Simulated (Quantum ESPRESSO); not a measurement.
## Beryllium (P6_3/mmc): functionals and potentials for phonons

How much do the vibrations of Beryllium (P6_3/mmc) move from one level of theory to another?

Calculated with Quantum ESPRESSO 7.5; DFT LDA, scalar-relativistic, plane waves, PseudoDojo norm-conserving pseudopotentials.

The experiments to compare with:

For Be, hexagonal close-packed (crystalline beryllium, reference value from earlier work), “D retention and material defects probed using Raman microscopy in JET limiter samples and beryllium-based synthesized samples” (2021, arxiv:2109.15077) quotes earlier work: Raman mode (E2g) 455 cm⁻¹ [literature value quoted in the methods section; measurement temperature and sample not …].

**1. Starting point**

Symmetry: P6_3/mmc, No. 194, hexagonal system. Conventional cell: a = 2.285 Å, b = 2.285 Å, c = 3.584 Å, α = 90.00°, β = 90.00°, γ = 120.00°. Nearest to Be lie 12 Be at 2.23 to 2.29 Å.

**2. A first look**

A cheap run with smearing and empty bands tells whether the crystal has a gap, which decides between fixed occupations and smearing later on.

Input file probe.in:

```
&control
   calculation = 'scf'
   prefix = 'x'
   outdir = './tmp'
   pseudo_dir = './pseudo'
   tprnfor = .true.
   tstress = .true.
   verbosity = 'high'
/
&system
   ibrav = 0
   nat = 2
   ntyp = 1
   ecutwfc = 88.0
   occupations = 'smearing'
   smearing = 'gaussian'
   degauss = 0.01
/
&electrons
   conv_thr = 1.0d-07
   mixing_beta = 0.7
   electron_maxstep = 100
/
ATOMIC_SPECIES
 Be      9.0122  Be.upf
CELL_PARAMETERS angstrom
     2.285300000    0.000000000    0.000000000
    -1.142650000    1.979127855    0.000000000
     0.000000000    0.000000000    3.584200000
ATOMIC_POSITIONS crystal
 Be     0.333333333   0.666666667   0.250000000
 Be     0.666666667   0.333333333   0.750000000
K_POINTS automatic
 9 9 6 0 0 0
```

Started as:

```console
> OMP_NUM_THREADS=1 mpirun -n 4 pw.x -nk 4 -in probe.in > probe.out
```

The program printed:

```text
[banners, grids, parts of the stress and lines that vanish by symmetry left out]
Program PWSCF v.7.5
     Message from routine setup:
     using ibrav=0 with symmetry is DISCOURAGED, use correct ibrav instead
[...]
kinetic-energy cutoff     =      88.0000  Ry
     charge density cutoff     =     352.0000  Ry
     scf convergence threshold =      1.0E-07
[...]
Exchange-correlation= SLA  PW   NOGX NOGC
                           (   1   4   0   0   0   0   0)
[...]
24 Sym. Ops., with inversion, found (12 have fractional translation)
[...]
(     0          1          0      )
                  (     0          0          1      )
[...]
(  0.0000000  1.0000000  0.0000000 )
                  (  0.0000000  0.0000000  1.0000000 )
[...]
(     0         -1          0      )       (  0.0000000 )
[...]
(  0.0000000  0.0000000  1.0000000 )
[...]
(    -1          0          0      )
                  (     0          0          1      )
[...]
( -0.8660254 -0.5000000  0.0000000 )
                  (  0.0000000  0.0000000  1.0000000 )
[...]
number of k points=    48  Gaussian smearing, width (Ry)=  0.0100
[...]
End of self-consistent calculation
[...]
the Fermi energy is     8.0421 ev
!    total energy              =     -55.31912760 Ry
[...]
convergence has been achieved in   4 iterations
[...]
atom    1 type  1   force =     0.00000000    0.00000000    0.00000000
     atom    2 type  1   force =     0.00000000    0.00000000    0.00000000
[...]
Total force =     0.000000     Total SCF correction =     0.000000
[...]
total   stress  (Ry/bohr**3)                   (kbar)     P=      -81.67
[...]
XML data file, charge density, pseudopotentials, collected wavefunctions

   JOB DONE.
```

Elapsed: 2.8 s, on 4 MPI ranks of Intel Xeon at 2.70GHz, shared host.

Numbers from this step:

```
volume per atom   : 8.105 Å³
pressure          : -8.167 GPa
gap on the k-mesh : 0 eV
```

No gap opens on this mesh, so smearing is kept; the start stands at -8.2 GPa.

**3. Relaxation**

The relaxation runs at a cutoff a fifth above that of the response, since stress converges more slowly with the basis than frequencies do. Forces and stress are brought to rest with tight thresholds.

Input file relax.in:

```
&control
   calculation = 'vc-relax'
   prefix = 'x'
   outdir = './tmp'
   pseudo_dir = './pseudo'
   tprnfor = .true.
   tstress = .true.
   forc_conv_thr = 2.0d-05
   etot_conv_thr = 1.0d-07
   nstep = 40
/
&system
   ibrav = 0
   nat = 2
   ntyp = 1
   ecutwfc = 106
   occupations = 'smearing'
   smearing = 'mv'
   degauss = 0.02
/
&electrons
   conv_thr = 1.0d-11
   mixing_beta = 0.7
   electron_maxstep = 100
/
&ions
/
&cell
   press_conv_thr = 0.2
/
ATOMIC_SPECIES
 Be      9.0122  Be.upf
CELL_PARAMETERS angstrom
     2.285300000    0.000000000    0.000000000
    -1.142650000    1.979127855    0.000000000
     0.000000000    0.000000000    3.584200000
ATOMIC_POSITIONS crystal
 Be     0.333333333   0.666666667   0.250000000
 Be     0.666666667   0.333333333   0.750000000
K_POINTS automatic
 18 18 10 0 0 0
```

Started as:

```console
> OMP_NUM_THREADS=1 mpirun -n 4 pw.x -nk 4 -in relax.in > relax.out
```

The program printed:

```text
[banners, grids, parts of the stress and lines that vanish by symmetry left out]
[banner, memory and clock lines left out]
Program PWSCF v.7.5

[...]
kinetic-energy cutoff     =     106.0000  Ry
     charge density cutoff     =     424.0000  Ry
     scf convergence threshold =      1.0E-11
[...]
energy convergence thresh.=      1.0E-07
     force convergence thresh. =      2.0E-05
     press convergence thresh. =      2.0E-01
     Exchange-correlation= SLA  PW   NOGX NOGC
                           (   1   4   0   0   0   0   0)
[...]
24 Sym. Ops., with inversion, found (12 have fractional translation)
[...]
number of k points=   222  Marzari-Vanderbilt smearing, width (Ry)=  0.0200
[...]
End of self-consistent calculation
[...]
the Fermi energy is     8.4784 ev
!    total energy              =     -55.31765520 Ry
[...]
convergence has been achieved in   6 iterations
[...]
atom    1 type  1   force =    -0.00000000   -0.00000000    0.00000000
     atom    2 type  1   force =     0.00000000    0.00000000    0.00000000
     Total force =     0.000000     Total SCF correction =     0.000000
[...]
total   stress  (Ry/bohr**3)                   (kbar)     P=      -81.01
[...]
number of bfgs steps    =   0
[...]
CELL_PARAMETERS (angstrom)
[...]
ATOMIC_POSITIONS (crystal)
Be               0.3333333330        0.6666666670        0.2500000000
Be               0.6666666670        0.3333333330        0.7500000000
[...]
New effective cutoffs (rho, wfc):  435.95  109.22
[...]
End of self-consistent calculation
[...]
the Fermi energy is     8.8895 ev
!    total energy              =     -55.31946334 Ry
[...]
convergence has been achieved in   4 iterations
[...]
atom    1 type  1   force =     0.00000000    0.00000000    0.00000000
     atom    2 type  1   force =    -0.00000000   -0.00000000    0.00000000
     Total force =     0.000000     Total SCF correction =     0.000000
[...]
total   stress  (Ry/bohr**3)                   (kbar)     P=      -34.95
[...]
number of bfgs steps    =   1
[...]
CELL_PARAMETERS (angstrom)
[...]
ATOMIC_POSITIONS (crystal)
Be               0.3333333330        0.6666666670        0.2500000000
Be               0.6666666670        0.3333333330        0.7500000000
[...]
New effective cutoffs (rho, wfc):  446.26  111.88
[...]
End of self-consistent calculation
[...]
the Fermi energy is     9.2138 ev
!    total energy              =     -55.31984042 Ry
[...]
convergence has been achieved in   6 iterations
[...]
atom    1 type  1   force =     0.00000000    0.00000000    0.00000000
     atom    2 type  1   force =    -0.00000000   -0.00000000   -0.00000000
     Total force =     0.000000     Total SCF correction =     0.000000
[...]
total   stress  (Ry/bohr**3)                   (kbar)     P=        3.71
[...]
number of bfgs steps    =   2
[...]
CELL_PARAMETERS (angstrom)
[...]
ATOMIC_POSITIONS (crystal)
[...]
New effective cutoffs (rho, wfc):  445.60  111.72
[...]
End of self-consistent calculation
[...]
the Fermi energy is     9.1889 ev
!    total energy              =     -55.31984477 Ry
[...]
convergence has been achieved in   4 iterations
[...]
atom    1 type  1   force =     0.00000000    0.00000000   -0.00000000
     atom    2 type  1   force =    -0.00000000   -0.00000000    0.00000000
     Total force =     0.000000     Total SCF correction =     0.000000
[...]
total   stress  (Ry/bohr**3)                   (kbar)     P=        0.14
[...]
number of bfgs steps    =   3
[...]
CELL_PARAMETERS (angstrom)
[...]
ATOMIC_POSITIONS (crystal)
[...]
New effective cutoffs (rho, wfc):  445.66  111.75
[...]
End of self-consistent calculation
[...]
the Fermi energy is     9.1891 ev
!    total energy              =     -55.31984504 Ry
[...]
convergence has been achieved in   4 iterations
[...]
atom    1 type  1   force =     0.00000000    0.00000000    0.00000000
     atom    2 type  1   force =     0.00000000    0.00000000    0.00000000
     Total force =     0.000000     Total SCF correction =     0.000000
[...]
total   stress  (Ry/bohr**3)                   (kbar)     P=       -0.07
[...]
number of bfgs steps    =   4
[...]
CELL_PARAMETERS (angstrom)
[...]
ATOMIC_POSITIONS (crystal)
[...]
New effective cutoffs (rho, wfc):  445.71  111.76
[...]
End of self-consistent calculation
[...]
the Fermi energy is     9.1902 ev
!    total energy              =     -55.31984506 Ry
[...]
convergence has been achieved in   3 iterations
[...]
atom    1 type  1   force =     0.00000000   -0.00000000    0.00000000
     atom    2 type  1   force =     0.00000000    0.00000000   -0.00000000
     Total force =     0.000000     Total SCF correction =     0.000000
[...]
total   stress  (Ry/bohr**3)                   (kbar)     P=       -0.01
[...]
bfgs converged in   6 scf cycles and   5 bfgs steps
[...]
End of BFGS Geometry Optimization
     Final enthalpy           =     -55.3198450556 Ry
     File ./tmp/x.bfgs deleted, as requested
[...]
CELL_PARAMETERS (angstrom)
[...]
ATOMIC_POSITIONS (crystal)
Be               0.3333333330        0.6666666670        0.2500000000
Be               0.6666666670        0.3333333330        0.7500000000
[...]
Final scf calculation at the relaxed structure.
[...]
kinetic-energy cutoff     =     106.0000  Ry
     charge density cutoff     =     424.0000  Ry
     scf convergence threshold =      1.0E-13
[...]
press convergence thresh. =      2.0E-01
     Exchange-correlation= SLA  PW   NOGX NOGC
                           (   1   4   0   0   0   0   0)
[...]
24 Sym. Ops., with inversion, found (12 have fractional translation)
[...]
number of k points=   222  Marzari-Vanderbilt smearing, width (Ry)=  0.0200
[...]
c_bands:  1 eigenvalues not converged
     c_bands:  1 eigenvalues not converged
     c_bands:  1 eigenvalues not converged
     c_bands:  2 eigenvalues not converged
     c_bands:  1 eigenvalues not converged
     c_bands:  1 eigenvalues not converged
     c_bands:  1 eigenvalues not converged
[...]
End of self-consistent calculation
[...]
the Fermi energy is     9.1902 ev
!    total energy              =     -55.31983882 Ry
[...]
convergence has been achieved in   7 iterations
[...]
atom    1 type  1   force =    -0.00000000    0.00000000   -0.00000000
     atom    2 type  1   force =    -0.00000000   -0.00000000    0.00000000
     Total force =     0.000000     Total SCF correction =     0.000000
[...]
total   stress  (Ry/bohr**3)                   (kbar)     P=       -0.02
[...]
XML data file, charge density, pseudopotentials, collected wavefunctions
```

Run time: 80 s. Hardware: 4 MPI ranks.

The steps of the relaxation:

```csv
step,energy less that of the first step (eV),largest force (eV/Å),pressure (GPa),volume (Å³)
1,0.0000,0.0000,-8.10,16.21
2,-0.0246,0.0000,-3.50,15.55
3,-0.0297,0.0000,0.37,15.07
4,-0.0298,0.0000,0.01,15.11
5,-0.0298,0.0000,-0.01,15.12
6,-0.0298,0.0000,0.00,15.12
7,-0.0297,0.0000,0.00,15.12
```

```csv
"conventional cell, symmetrised",before,after,change
a (Å),2.285,2.226,-2.6 %
b (Å),2.285,2.226,-2.6 %
c (Å),3.584,3.524,-1.7 %
volume (Å³/atom),8.11,7.56,-6.8 %
```

Final coordinates:

```
Be
1.0
     2.22554    0.00000    0.00000
    -1.11277    1.92737    0.00000
     0.00000    0.00000    3.52394
Be
2
Direct
  0.33333 0.66667 0.25000
  0.66667 0.33333 0.75000
```

The last row of the table of steps is pw.x's closing run on a basis chosen anew for the final cell, so its energy can jump.

Numbers from this step:

```yaml
volume_per_atom: 7.558 Å³
pressure: -0.001667 GPa
```

The volume changes by -6.8 % from the cell with which this run began.

**4. Ground state**

Perturbation theory inherits every error of the wavefunctions, so the threshold is set near the limit of the arithmetic. Smearing stays on, as the first look found no gap above 0.3 eV.

Input file scf.in:

```
&control
   calculation = 'scf'
   prefix = 'x'
   outdir = './tmp'
   pseudo_dir = './pseudo'
   tprnfor = .true.
   tstress = .true.
/
&system
   ibrav = 0
   nat = 2
   ntyp = 1
   ecutwfc = 88.0
   occupations = 'smearing'
   smearing = 'mv'
   degauss = 0.02
/
&electrons
   conv_thr = 1.0d-12
   mixing_beta = 0.7
   electron_maxstep = 100
/
ATOMIC_SPECIES
 Be      9.0122  Be.upf
CELL_PARAMETERS angstrom
     2.225536819    0.000000000    0.000000000
    -1.112768410    1.927371422    0.000000000
     0.000000000    0.000000000    3.523936857
ATOMIC_POSITIONS crystal
 Be     0.333333333   0.666666667   0.250000000
 Be     0.666666667   0.333333333   0.750000000
K_POINTS automatic
 20 20 10 0 0 0
```

Started as:

```console
> OMP_NUM_THREADS=1 mpirun -n 4 pw.x -nk 4 -in scf.in > scf.out
```

The program printed:

```text
[banners, grids, parts of the stress and lines that vanish by symmetry left out]
[banner, memory and clock lines left out]
Program PWSCF v.7.5

[...]
kinetic-energy cutoff     =      88.0000  Ry
     charge density cutoff     =     352.0000  Ry
     scf convergence threshold =      1.0E-12
[...]
Exchange-correlation= SLA  PW   NOGX NOGC
                           (   1   4   0   0   0   0   0)
[...]
24 Sym. Ops., with inversion, found (12 have fractional translation)
[...]
number of k points=   264  Marzari-Vanderbilt smearing, width (Ry)=  0.0200
[...]
End of self-consistent calculation
[...]
the Fermi energy is     8.9580 ev
!    total energy              =     -55.31984285 Ry
[...]
convergence has been achieved in   6 iterations
[...]
atom    1 type  1   force =     0.00000000    0.00000000    0.00000000
     atom    2 type  1   force =    -0.00000000   -0.00000000    0.00000000
     Total force =     0.000000     Total SCF correction =     0.000000
[...]
total   stress  (Ry/bohr**3)                   (kbar)     P=        0.15
[...]
XML data file, charge density, pseudopotentials, collected wavefunctions
```

Elapsed: 13 s, on 4 MPI ranks; 50 s of CPU time.

This step gave:

* pressure: 0.01467 GPa

The cell stands at 0.015 GPa, close enough for phonons.

(Part 1 of 4 ends here.)

[Host names and launcher messages were left out of these logs when they were recorded.]

[Logs are printed without paths, hosts, clocks, repeated set-up lines and the standing remarks that a program may print on its own settings, such as how far it seeks lower states.]

[Hosts, paths, dates, database ids (printed as entryN), source tags and the programs' standing remarks are cut or masked in the printed files.]
